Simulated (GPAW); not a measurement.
# Bands by layer and vacuum level of the (100) face of bcc Cs (6-atom slab), part 3 of 3

How far below the vacuum do the levels of the (100) face of bcc Cs (6-atom slab) lie, and where along the normal do they sit? Spin–orbit coupling is left out of the bands unless a step names it.

GPAW 26.7.0; DFT, PBEsol, PAW datasets of GPAW, plane waves, scalar-relativistic.

So far: Starting point; Relaxing the atoms; Layer-resolved bands, DOS and potential.

### 3. Layer-resolved bands, DOS and potential (continued)

A(k,E), middle over k along the path and E. Zero: Fermi level.

Ten even steps from '_' (0.00 eV⁻¹) to '@' (2.80 eV⁻¹), each cell a mean:
```
::::--....__..--++******##**++====--------------::------::::
________........::==##@@@@@@%%##**++++====----::..__________
..........::--==++++==::::::--==++++++++======--::::::......
====++++++**++==--::..............::::--======++**##**++++==
@@@@%%**++++++==----::::::::::::------::::::::::--==++%%@@@@
--------::::......::::::::::::::::::::....__....::------::--
::::::........____________________....------------------::::
________................__..............::::::..____________
____________......______________......______________________
__________________..............____________________________
____________________________________________________________
____________________________________________________________
____________________________________________________________
____________________________________________________________
____________________________________________________________
____________________________________________________________
____________________________________________________________
____________________________________________________________
____________________________________________________________
____________________________________________________________
____________________________________________________________
____________________________________________________________
```
Columns: k along the path (Å⁻¹) from 0 to 1.77; rows upwards: E (eV) from -7.7 to 3.07.

Peaks of A(k,E) at the labelled points: for each region the eleven nearest the zero at most, each over 6 % of that point's highest, and the highest may be left out; weight and spread sum the levels within three half widths or 0.3 eV, so near peaks share levels. Peaks of the spectral function, the first 40 of 82 rows:

| point | weight on | E (eV) | A (1/eV) | weight near the peak | rms spread of levels (eV) |
| --- | --- | --- | --- | --- | --- |
| M | total | 0.14 | 7.522 | 2 | 0 |
| M | total | 0.46 | 8.45 | 2 | 0 |
| M | total | 0.9 | 23.5 | 10 | 0.117 |
| M | total | 1.18 | 11.13 | 10 | 0.213 |
| M | total | 1.46 | 9.61 | 6 | 0.229 |
| M | total | 1.76 | 14.6 | 6 | 0.141 |
| M | total | 2.08 | 8.216 | 2 | 0 |
| M | total | 2.76 | 7.436 | 2 | 0 |
| M | top | 0.16 | 0.666 | 0.136 | 0 |
| M | top | 0.46 | 1.607 | 0.409 | 0 |
| M | top | 0.9 | 3.652 | 1.583 | 0.122 |
| M | top | 1.18 | 1.875 | 1.306 | 0.205 |
| M | top | 1.76 | 5.842 | 1.974 | 0.101 |
| M | top | 2.08 | 2.851 | 0.706 | 0 |
| M | top | 2.76 | 1.437 | 0.36 | 0 |
| M | middle | 0.14 | 1.884 | 0.551 | 0 |
| M | middle | 0.46 | 0.697 | 0.08 | 0 |
| M | middle | 0.92 | 4.612 | 1.872 | 0.089 |
| M | middle | 1.46 | 2.071 | 0.728 | 0.121 |
| M | middle | 2.08 | 0.353 | 0.06 | 0 |
| M | middle | 2.76 | 1.13 | 0.315 | 0 |
| Γ | total | -1.6 | 3.658 | 2 | 0.148 |
| Γ | total | -1.3 | 3.744 | 1 | 0 |
| Γ | total | -0.84 | 3.61 | 1 | 0 |
| Γ | total | -0.26 | 3.655 | 1 | 0 |
| Γ | total | 0.26 | 4.02 | 1 | 0 |
| Γ | total | 0.7 | 5.857 | 3 | 0.135 |
| Γ | total | 0.92 | 5.609 | 3 | 0.159 |
| Γ | total | 1.26 | 8.169 | 3 | 0.078 |
| Γ | total | 1.8 | 4.782 | 1 | 0 |
| Γ | total | 2.4 | 25.23 | 11 | 0.089 |
| Γ | total | 2.72 | 15.61 | 8 | 0.152 |
| Γ | top | -1.6 | 0.319 | 0.268 | 0.13 |
| Γ | top | -1.3 | 0.709 | 0.198 | 0 |
| Γ | top | -0.84 | 0.92 | 0.264 | 0 |
| Γ | top | -0.26 | 0.883 | 0.251 | 0 |
| Γ | top | 0.24 | 0.708 | 0.183 | 0 |
| Γ | top | 1.26 | 2.426 | 0.93 | 0.077 |
| Γ | top | 1.78 | 1.024 | 0.237 | 0 |
| Γ | top | 2.38 | 3.525 | 1.437 | 0.079 |

The planar mean, electrostatic potential oscillates, so the rows of the table below give means over windows of 3.03 Å about each position, cut where the curve ends. Its maxima inside the range that stand out by 2 % of the span (Å: eV): 8.0: 0.942, 11.1: 0.963, 14.1: 0.956, 17.1: 0.963, 20.1: 0.942. Its minima: 6.5: -7.76, 9.5: -7.53, 12.5: -7.54, 15.6: -7.54, 18.7: -7.53, 21.7: -7.76.

From the Fermi level. The planar mean, electrostatic potential by z; means over each step:

| z (Å) | planar mean, electrostatic potential (eV) |
| --- | --- |
| 1.51 | 1.99 |
| 4.54 | 1.01 |
| 7.58 | -2.07 |
| 10.61 | -1.98 |
| 13.64 | -2.00 |
| 16.67 | -1.99 |
| 19.70 | -2.01 |
| 22.73 | -1.39 |
| 25.76 | 1.96 |

The DOS has structure finer than the step of the table below, so its rows give means over 1 eV, whole bins alone (the curve runs from -24 to 2.7 eV). Peaks (eV: height): -23.8: 30.1, -10.6: 85.1, 1.7: 22.0.

Table of DOS by E, zero at the Fermi level; means over each step:

| E (eV) | DOS (states/eV/cell) |
| --- | --- |
| -23 | 0.0379 |
| -22 | 0 |
| -21 | 0 |
| -20 | 0 |
| -19 | 0 |
| -18 | 0 |
| -17 | 0 |
| -16 | 0 |
| -15 | 0 |
| -14 | 0 |
| -13 | 0 |
| -12 | 0 |
| -11 | 31.3 |
| -10 | 4.74 |
| -9 | 0 |
| -8 | 0 |
| -7 | 0 |
| -6 | 0 |
| -5 | 0 |
| -4 | 0 |
| -3 | 0 |
| -2 | 0.129 |
| -1 | 2.78 |
| 0 | 7.23 |
| 1 | 15.7 |
| 2 | 18.0 |

Electrostatic potential energy averaged over the atom's compensation charge by atom:

| atom | electrostatic potential energy averaged over the atom's compensation charge (eV) |
| --- | --- |
| Cs1 | -196 |
| Cs2 | -196 |
| Cs3 | -196 |
| Cs4 | -196 |
| Cs5 | -196 |
| Cs6 | -196 |

States with weight above 0.08 nearest the zero at M of the zone, within the window kept, -1.6 to 3.2 eV (levels that the program groups as degenerate share a row):

| E (eV) | weight, total | weight, top | weight, middle |
| --- | --- | --- | --- |
| 0.14 | 2.00 | 0.14 | 0.55 |
| 0.46 | 2.00 | 0.41 | 0.08 |
| 0.86 | 2.00 | 0.53 | 0.44 |
| 0.90 | 2.00 | 0.12 | 0.56 |
| 0.91 | 2.00 | 0.28 | 0.10 |
| 0.99 | 2.00 | 0.33 | 0.62 |
| 1.19 | 2.00 | 0.33 | 0.16 |
| 1.46 | 2.00 | 0.26 | 0.55 |
| 1.75 | 2.00 | 0.91 | 0.01 |
| 1.77 | 2.00 | 0.81 | 0.07 |

States with weight above 0.08 nearest the zero at Γ of the zone, within the window kept, -1.6 to 3.2 eV (levels that the program groups as degenerate share a row):

| E (eV) | weight, total | weight, top | weight, middle |
| --- | --- | --- | --- |
| -1.31 | 1.00 | 0.20 | 0.01 |
| -0.84 | 1.00 | 0.26 | 0.23 |
| -0.27 | 1.00 | 0.25 | 0.06 |
| 0.25 | 1.00 | 0.18 | 0.14 |
| 0.58 | 1.00 | 0.06 | 0.25 |
| 0.71 | 1.00 | 0.07 | 0.25 |
| 0.91 | 1.00 | 0.19 | 0.02 |
| 1.10 | 1.00 | 0.29 | 0.01 |
| 1.26 | 1.00 | 0.38 | 0.01 |
| 1.27 | 1.00 | 0.25 | 0.24 |

States with weight above 0.08 nearest the zero at X of the zone, within the window kept, -1.6 to 3.2 eV (levels that the program groups as degenerate share a row):

| E (eV) | weight, total | weight, top | weight, middle |
| --- | --- | --- | --- |
| -0.38 | 2.00 | 0.12 | 0.52 |
| -0.19 | 2.00 | 0.32 | 0.09 |
| 0.03 | 2.00 | 0.47 | 0.38 |
| 0.77 | 2.00 | 0.77 | 0.07 |
| 1.09 | 2.00 | 0.22 | 0.41 |
| 1.39 | 2.00 | 0.27 | 0.40 |
| 1.72 | 2.00 | 0.12 | 0.50 |
| 1.77 | 2.00 | 0.70 | 0.04 |
| 1.93 | 2.00 | 0.34 | 0.11 |
| 1.99 | 2.00 | 0.49 | 0.15 |

The largest force component on a free atom is 0.023 eV/Å, so the atoms are at rest for these settings too.

### 4. Summary of results

| Property | Result |
| --- | --- |
| work function | 2.00 eV |
| states held at the top | 0.77 eV at X (38 % on each face); 1.26 eV at Γ (38 % on each face); 1.75 eV at M (46 % on each face); 1.77 eV at M (40 % on each face) |

In words: The Fermi level of the (100) face of bcc Cs (6-atom slab) lies 2.00 eV below the vacuum. 4 levels of weight over 0.3 between −3.0 and 3.0 eV at the labelled points keep to the outer layers (over 36 % in the top region, under 6 % in the middle), as surface states do (in so thin a slab a quantum-well level with a node in the middle can look the same); of these the nearest to the zero is at 0.77 eV (X), an empty state that only inverse or two-photon photoemission would see. Small or evenly spaced maxima in the DOS and spectra can be ripples of the k-mesh or the slab's few quantum-well levels. Spin–orbit coupling is left out, which matters for the heavy atoms here.

Measured cost of the runs behind these results (GPAW, PBEsol, Cs, 6 atoms, k-mesh 6×6×1, cutoff 420 eV), all on 4 MPI ranks of AMD EPYC 9R45 (Zen 5), shared host:

| run | wall time |
| --- | --- |
| relaxation | 30 s |
| SCF and bands | 5.4 min |

[Logs are printed without paths, hosts, clocks, repeated set-up lines and the standing remarks that a program may print on its own settings, such as how far it seeks lower states.]

[Hosts, paths, dates, database ids (printed as entryN), source tags and the programs' standing remarks are cut or masked in the printed files.]

[Maps of the electrostatic potential energy from the unnamed code leave out the sawtooth potential of an applied field or a dipole correction, so their vacuum need not be flat; work functions include it.]
